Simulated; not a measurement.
## Charge state 0 of Cl_Br in Na3BrO (Pm-3m)

How does the lattice of Na3BrO (Pm-3m) respond to Cl_Br at charge 0, and which states lie at the filling edge? The model is a cell of 60 host atoms with 1 Br taken out and 1 Cl put in.

Calculated with an electronic-structure code; plane-wave PAW DFT, PBEsol; relaxation and single points of a defect supercell.

### Step 1. Set-up

The cell holds 60 atoms: 36 Na, 11 Br, 12 O and 1 Cl. Cell: a = 10.156 Å, b = 12.847 Å, c = 9.084 Å, α = 90.0°, β = 90.0°, γ = 108.4°. It derives from Na3BrO (space group Pm-3m). Nearest the centre at fractional (0.667, 0.667, 0.500): Cl57 at 0.00 Å, Na36 at 3.21 Å, Na51 at 3.21 Å, Na52 at 3.21 Å, Na32 at 3.21 Å, Na24 at 3.21 Å, Na33 at 3.21 Å, Na48 at 3.21 Å.

Coordinates:

```xyz
60
Lattice="9.0841 4.5420 0.0000 -9.0841 9.0841 0.0000 0.0000 0.0000 9.0841" Properties=species:S:1:pos:R:3 pbc="T T T"
Na    0.0000    2.2710    2.2710
Na    4.5420    2.2710    2.2710
Na    4.5420    6.8130    2.2710
Na   -2.2710    4.5420    2.2710
Na    2.2710    4.5420    2.2710
Na    6.8130    4.5420    2.2710
Na   -2.2710    2.2710    0.0000
Na    2.2710    2.2710    0.0000
Na    2.2710    6.8130    0.0000
Br    0.0000    0.0000    0.0000
Br    0.0000    4.5420    0.0000
Br    4.5420    4.5420    0.0000
O    -2.2710    2.2710    2.2710
O     2.2710    2.2710    2.2710
O     2.2710    6.8130    2.2710
Na    0.0000    2.2710    6.8130
Na    4.5420    2.2710    6.8130
Na    4.5420    6.8130    6.8130
Na   -2.2710    4.5420    6.8130
Na    2.2710    4.5420    6.8130
Na    6.8130    4.5420    6.8130
Na   -2.2710    2.2710    4.5420
Na    2.2710    2.2710    4.5420
Na    2.2710    6.8130    4.5420
Br    0.0000    0.0000    4.5420
Br    0.0000    4.5420    4.5420
Br    4.5420    4.5420    4.5420
O    -2.2710    2.2710    6.8130
O     2.2710    2.2710    6.8130
O     2.2710    6.8130    6.8130
Na   -4.5420    6.8130    2.2710
Na    0.0000    6.8130    2.2710
Na    0.0000   11.3551    2.2710
Na   -6.8130    9.0841    2.2710
Na   -2.2710    9.0841    2.2710
Na    2.2710    9.0841    2.2710
Na   -6.8130    6.8130    0.0000
Na   -2.2710    6.8130    0.0000
Na   -2.2710   11.3551    0.0000
Br   -4.5420    4.5420    0.0000
Br   -4.5420    9.0841    0.0000
Br    0.0000    9.0841    0.0000
O    -6.8130    6.8130    2.2710
O    -2.2710    6.8130    2.2710
O    -2.2710   11.3551    2.2710
Na   -4.5420    6.8130    6.8130
Na    0.0000    6.8130    6.8130
Na    0.0000   11.3551    6.8130
Na   -6.8130    9.0841    6.8130
Na   -2.2710    9.0841    6.8130
Na    2.2710    9.0841    6.8130
Na   -6.8130    6.8130    4.5420
Na   -2.2710    6.8130    4.5420
Na   -2.2710   11.3551    4.5420
Br   -4.5420    4.5420    4.5420
Br   -4.5420    9.0841    4.5420
Cl    0.0000    9.0841    4.5420
O    -6.8130    6.8130    6.8130
O    -2.2710    6.8130    6.8130
O    -2.2710   11.3551    6.8130
```

Screening for the image-charge correction: ε∞ = 3.26, ε0 = 9.40, from a response run on this crystal (DFPT, PBEsol) at that run's own cell.

The cell's shortest repeat is 9.1 Å.

### Step 2. Relaxing the atoms, PBEsol

Each atom starts 0.05 Å or so off its site in a random direction: a symmetric start keeps its symmetry, and would miss off-centre moves and Jahn–Teller distortions. Forces are taken at one point at (¼, ¼, ¼).

File q0.relax/input.yaml:

```yaml
crystal:
  lattice:
    - [9.08406599, 4.54203299, 0.0]
    - [-4.54203299, 4.54203299, 0.0]
    - [0.0, 0.0, 4.54203299]
  atoms:
    - { symbol: Na, position: [0.16666667, 0.33333333, 0.5] }
    - { symbol: Na, position: [0.5, 0.0, 0.5] }
    - { symbol: Na, position: [0.83333333, 0.66666667, 0.5] }
    - { symbol: Na, position: [0.16666667, 0.83333333, 0.5] }
    - { symbol: Na, position: [0.5, 0.5, 0.5] }
    - { symbol: Na, position: [0.83333333, 0.16666667, 0.5] }
    - { symbol: Na, position: [0.0, 0.5, 0.0] }
    - { symbol: Na, position: [0.33333333, 0.16666667, 0.0] }
    - { symbol: Na, position: [0.66666667, 0.83333333, 0.0] }
    - { symbol: Br, position: [0.0, 0.0, 0.0] }
    - { symbol: Br, position: [0.33333333, 0.66666667, 0.0] }
    - { symbol: Br, position: [0.66666667, 0.33333333, 0.0] }
    - { symbol: O, position: [0.0, 0.5, 0.5] }
    - { symbol: O, position: [0.33333333, 0.16666667, 0.5] }
    - { symbol: O, position: [0.66666667, 0.83333333, 0.5] }
  supercell: [1, 2, 2]
  defects: [{ substitution: { at: 56, symbol: Cl } }]
basis:
  ecutwfc: 420
  xc_grid: 2
hamiltonian:
  xc: pbesol
kpoints:
  mp_grid: { grid: [1, 1, 1], shift: [0.25, 0.25, 0.25] }
scf:
  occupations: { method: fixed }
  max_iter: 60
output:
  forces: true
  charged_corrections: { epsilon: 3.26, static_epsilon: 9.4 }
relax:
  f_tol: 0.02
  max_steps: 80
  random_displacement: { amplitude: 0.05, seed: 3610 }
checkpoint:
  write: "../q0.relax.run"
  compress: false
  write_wavefunctions: true
  write_every: 100000
```

Command:

```
> dft run input.yaml --threads 4 --pin off --max-ram 7536MiB --backend cpu --events-out ev --progress --plain --runs-dir out
```

Numbers of over 12 decimals in the logs are rounded to 6 here.

The log of the run:

```text
[... repeated set-up lines and file paths are left out, and long positions are rounded to six places ...]
Engine: dft, aarch64-unknown-linux-gnu
Pseudopotentials: kind: paw
Pseudopotential: Na, paw, valence charge 9, recommended cutoff 420 eV (normal), Na.paw
Pseudopotential: Br, paw, valence charge 7, recommended cutoff 420 eV (normal), Br.paw
Pseudopotential: O, paw, valence charge 6, recommended cutoff 420 eV (normal), O.paw
Pseudopotential: Cl, paw, valence charge 7, recommended cutoff 420 eV (normal), Cl.paw
Functional definition: PBEsol
  exchange = pbesol_x
  correlation = pbesol_c
Crystal: 60 atoms, lattice volume = 1124.429 Å³
Basis set: ecut = 420 eV, 22007 PW (Γ), exchange–correlation on 144×180×128 points (8 copies of the dense FFT grid, shifted against one another)
Bands: 300, of which v1, the nominal top of the filled ones, is band 240 counted from 1 (239 counted from 0)
Symmetry: 1 space group operations
k-points: 1
Non-local potential: Na, projectors of the file, l = 0: 3, l = 1: 2, l = 2: 1
Non-local potential: Br, projectors of the file, l = 0: 2, l = 1: 2, l = 2: 2
Non-local potential: O, projectors of the file, l = 0: 2, l = 1: 2, l = 2: 1
Non-local potential: Cl, projectors of the file, l = 0: 2, l = 1: 2, l = 2: 2
PAW form: soft (Blöchl's): semilocal exchange-correlation on the pseudo side does not see the compensation charge
PAW frozen core: Na, regenerated for the run's functional, and the local potential with it (the file was generated under x = pbe(κ = 0.804, μ = 0.219515), c = pbe(β = 0.066725))
PAW frozen core: Br, regenerated for the run's functional, and the local potential with it (the file was generated under x = pbe(κ = 0.804, μ = 0.219515), c = pbe(β = 0.066725))
PAW frozen core: O, regenerated for the run's functional, and the local potential with it (the file was generated under x = pbe(κ = 0.804, μ = 0.219515), c = pbe(β = 0.066725))
PAW frozen core: Cl, regenerated for the run's functional, and the local potential with it (the file was generated under x = pbe(κ = 0.804, μ = 0.219515), c = pbe(β = 0.066725))
PAW one-centre angular grid: Na, 110 points (default); XC on 64 Gauss nodes
PAW one-centre angular grid: Br, 110 points (default); XC on 64 Gauss nodes
PAW one-centre angular grid: O, 110 points (default); XC on 64 Gauss nodes
PAW one-centre angular grid: Cl, 110 points (default); XC on 64 Gauss nodes
Initial density: superposition of atomic densities (neutral atoms: chi_scale 0, normalization atom), corrected by the library's trained network
Initial wavefunctions: pseudopotential atomic-orbital guess
Functional: x = pbesol(κ = 0.804, μ = 0.123457), c = pbesol(β = 0.046)
SCF iter   1: F=—  HF=-91076.095400 eV  |F-HF|=—  |Δ(HF+E_count)|=         —  Δρ=6.35e-3  dr2=3.55e-1  ethr=1.77e-3  ⟨swp⟩=5.0  Hψ=858  notcnv=0  defer=58
preconditioner: auto → Resta (q_TF=auto, 2.367 Å⁻¹)  ε∞=2.2  [insulator: Δε(μ)=2.731 eV  Ē_g=20.078 eV  n_scr=252 (ndim 8)  ℏωp=22.4 eV  f_vac=0.021  ε∞_Penn≈2.2]
SCF iter   2: F=—  HF=-91075.986971 eV  |F-HF|=—  |Δ(HF+E_count)|=   1.08e-1  Δρ=2.84e-3  dr2=1.02e-1  ethr=7.40e-5  ⟨swp⟩=2.0  Hψ=418  notcnv=0  defer=58
SCF iter   3: F=—  HF=-91075.966739 eV  |F-HF|=—  |Δ(HF+E_count)|=   2.02e-2  Δρ=1.00e-3  dr2=1.04e-2  ethr=2.12e-5  ⟨swp⟩=2.0  Hψ=330  notcnv=0  defer=58
SCF iter   4: F=—  HF=-91075.964819 eV  |F-HF|=—  |Δ(HF+E_count)|=   1.92e-3  Δρ=2.91e-4  dr2=1.17e-3  ethr=2.16e-6  ⟨swp⟩=2.0  Hψ=329  notcnv=0  defer=58
SCF iter   5: F=—  HF=-91075.963603 eV  |F-HF|=—  |Δ(HF+E_count)|=   1.22e-3  Δρ=2.02e-4  dr2=4.44e-4  ethr=2.43e-7  ⟨swp⟩=2.0  Hψ=329  notcnv=0  defer=58
SCF iter   6: F=—  HF=-91075.963523 eV  |F-HF|=—  |Δ(HF+E_count)|=   8.02e-5  Δρ=4.21e-5  dr2=2.05e-5  ethr=9.25e-8  ⟨swp⟩=2.0  Hψ=328  notcnv=0  defer=58
SCF iter   7: F=-91075.963527 eV  HF=-91075.963526 eV  |F-HF|=8.26e-7  |Δ(HF+E_count)|=   2.69e-6  Δρ=1.39e-5  dr2=1.51e-6  ethr=2.08e-9  ⟨swp⟩=4.0  Hψ=843  notcnv=0
SCF 1 converged in 7 iterations: F = -91075.963527 eV  dr2 = 1.51e-6
  greatest PAW one-centre occupation: 0.999 electrons in one spin orbital (limit 2), on the Na atom at site 20 (counted from 0), in its partial waves of l = 0
relax step   1: F+E_penalty+E_count = -91075.96352662 eV  Δ(F+E_penalty+E_count) = +0.000e0 eV  max|allowed force component| = 5.407e-1 eV/Å  Δτ_max = 0.0000 Å  (7 SCF iters, dr2 threshold 1.00e-5 eV, accepted)
[... the SCF cycles and remarks between the steps are left out from here to the last step ...]
relax step   2: F+E_penalty+E_count = -91076.18002849 eV  Δ(F+E_penalty+E_count) = -2.165e-1 eV  max|allowed force component| = 2.721e-1 eV/Å  Δτ_max = 0.0802 Å  (7 SCF iters, dr2 threshold 1.83e-5 eV, accepted)
relax step   3: F+E_penalty+E_count = -91076.27240867 eV  Δ(F+E_penalty+E_count) = -9.238e-2 eV  max|allowed force component| = 7.574e-3 eV/Å  Δτ_max = 0.0461 Å  (7 SCF iters, dr2 threshold 4.63e-6 eV, accepted)
iter 1 solved again at ethr=1.92e-10 eV; its pass at ethr=3.10e-3 eV (dr2=9.19e-7 eV) is discarded
SCF iter   1: F=—  HF=-91076.275180 eV  |F-HF|=—  |Δ(HF+E_count)|=         —  Δρ=1.13e-5  dr2=9.43e-7  ethr=1.92e-10  ⟨swp⟩=2.0  Hψ=761  notcnv=0  defer=56
SCF iter   2: F=—  HF=-91076.272409 eV  |F-HF|=—  |Δ(HF+E_count)|=   2.77e-3  Δρ=1.08e-5  dr2=1.09e-6  ethr=1.92e-10  ⟨swp⟩=3.0  Hψ=519  notcnv=0  defer=56
SCF iter   3: F=-91076.272409 eV  HF=-91076.272409 eV  |F-HF|=8.08e-8  |Δ(HF+E_count)|=   1.37e-7  Δρ=3.65e-6  dr2=8.06e-8  ethr=2.08e-11  ⟨swp⟩=2.0  Hψ=872  notcnv=0
SCF 4 converged in 3 iterations: F = -91076.272409 eV  dr2 = 8.06e-8
relax step   4: F+E_penalty+E_count = -91076.27240886 eV  Δ(F+E_penalty+E_count) = -1.849e-7 eV  max|allowed force component| = 7.585e-3 eV/Å  Δτ_max = 0.0000 Å  (3 SCF iters, accepted)
NSCF: frozen V_eff on 1 k-points
the band table was solved once a step of the walk had ended and its energy, with any forces and stress, was formed, with the checks that follow a solve (1244 applications of the Hamiltonian). They found nothing against the state; [...]
SCF converged after 3 iterations
Free energy (F): -91076.272409 eV
Harris-Foulkes:  -91076.272409 eV  (|F-HF|=8.08e-8)
Internal energy: -91076.272409 eV  (E = F + TS)
E sigma→0 (E₀):  -91076.272409 eV
Fermi energy:    3.412511 eV
--- Per-component energies (eV) ---
  E_band       = -7614.013285
  E_kinetic    = 8089.623034
  E_local      = -53892.806696  (includes V_loc(G=0)·N_el)
  E_nonlocal   = 5563.714780
  E_hartree    = 19387.096874
  E_xc         = -5264.556288
  E_vxc        = -4206.411137  (∫ρ·V_xc dr)
  E_paw        = -35816.177377  (= ΣΔE_a)
  E_vpaw       = -1942.356200  (= ΣTr[D̂ρ^β])
  E_aug_tail   = 0.028524  (compensation charges beyond the density's cutoff)
  E_ewald      = -29146.681096
  E_core_change = 3.485836  (= ΣΔE_core)
  E_smearing   = -0.000000  (= −TS)
  E_closure    = -0.000000  (closes the sum)
  Σ components = -91076.272409   (vs F -91076.272409, Δ=0.00e0)
--- Forces (eV/Å), atoms counted from 1 ---
  atom   1  Na     0.00161786    -0.00010065    -0.00048557
  atom   2  Na    -0.00084595     0.00224263    -0.00086180
  [... 21 atoms left out ...]
  atom  24  Na     0.00224567    -0.00467817     0.00036389
  [... 7 atoms left out ...]
  atom  32  Na    -0.00051393     0.00095449     0.00358922
  atom  33  Na     0.00204207     0.00155108    -0.00211898
  [... 2 atoms left out ...]
  atom  36  Na     0.00111373     0.00029057     0.00036436
  [... 10 atoms left out ...]
  atom  47  Na    -0.00285384     0.00142734    -0.00354489
  atom  48  Na     0.00117542     0.00051504     0.00466852
  [... 2 atoms left out ...]
  atom  51  Na     0.00358360     0.00286984     0.00109698
  atom  52  Na     0.00284003     0.00012037     0.00183838
  [... 1 atom left out ...]
  atom  54  Na    -0.00005074    -0.00151972     0.00053724
  [... 2 atoms left out ...]
  atom  57  Cl    -0.00436771    -0.00334321    -0.00173831
  [... 3 atoms left out ...]
  max |Σ_I F_I| component: 1.47e-4 eV/Å
--- Band table (eV) ---
  k-point 0: bands = ["-46.4466", "-46.4450", "-46.4433", "-46.4424", [... 292 left out ...] "11.0742", "11.1434", "11.2049", "11.2145"]
--- Relaxed structure (4 steps of the walk, 4 accepted, 0 SCFs on fresh bases) ---
  F+E_penalty+E_count = -91076.27240886 eV   max|allowed force component| = 7.585e-3 eV/Å
  atoms:
    - { symbol: Na, position: [0.167341, 0.167304, 0.249604] }
    - { symbol: Na, position: [0.500021, -0.000459, 0.249603] }
    [... 21 atoms left out ...]
    - { symbol: Na, position: [0.667116, 0.419422, 0.499757] }
    [... 7 atoms left out ...]
    - { symbol: Na, position: [0.501312, 0.501220, 0.250877] }
    - { symbol: Na, position: [0.832127, 0.831935, 0.252378] }
    [... 2 atoms left out ...]
    - { symbol: Na, position: [0.832804, 0.584097, 0.251413] }
    [... 10 atoms left out ...]
    - { symbol: Na, position: [0.501379, 0.501103, 0.748628] }
    - { symbol: Na, position: [0.832524, 0.832174, 0.746959] }
    [... 2 atoms left out ...]
    - { symbol: Na, position: [0.832596, 0.584213, 0.748017] }
    - { symbol: Na, position: [-0.001992, 0.749345, 0.499810] }
    [... 1 atom left out ...]
    - { symbol: Na, position: [0.666741, 0.915389, 0.499692] }
    [... 2 atoms left out ...]
    - { symbol: Cl, position: [0.668175, 0.667056, 0.500153] }
    [... 3 atoms left out ...]
```

Run time: 59 s. Hardware: 4 threads of Arm Neoverse V1, shared host; peak memory 2.1 GiB; 3.7 min of CPU time.

Relaxation path:

```
step  energy less that of the first step (eV)  largest force component (eV/Å)
   1                                   0.0000                          0.5407
   2                                  -0.2165                          0.2721
   3                                  -0.3089                          0.0076
   4                                  -0.3089                          0.0076
```

The atoms that moved most (Å, from the sites as typed, ahead of the random displacement, the mean shift of all atoms taken out):

```
atom      dx      dy      dz  length
Na24  -0.023   0.023   0.000   0.033
Na33   0.000  -0.022   0.024   0.032
Na48   0.001  -0.018  -0.026   0.031
Na50   0.018  -0.001  -0.019   0.026
Na52  -0.014  -0.019   0.000   0.023
Na51  -0.017   0.001  -0.016   0.023
Na53   0.016   0.014   0.000   0.021
Na36  -0.014   0.001   0.015   0.020
```

The largest force component ends at 0.0076 eV/Å, within the tolerance of 0.02 eV/Å. The energy fell by 0.31 eV, counted from the randomly displaced start.

Neighbours of Cl57 at the end:

```
atom  distance (Å)
Na48         3.174
Na33         3.177
Na24         3.178
Na52         3.178
Na51         3.180
Na36         3.188
Na50         3.189
Na54         3.195
Na47         3.198
Na53         3.201
Na35         3.202
Na32         3.202
```

(Continued in part 2 of 2.)

[Logs are printed without paths, hosts, clocks, repeated set-up lines and the standing remarks that a program may print on its own settings, such as how far it seeks lower states.]

[Hosts, paths, dates, database ids (printed as entryN), source tags and the programs' standing remarks are cut or masked in the printed files.]

[A defect's name tells the site on which it was built; relaxed atoms can leave that site.]

[For some hosts the program warned that the k-mesh of the response run may be too coarse for force constants and the static dielectric constant; such warnings are not shown here.]
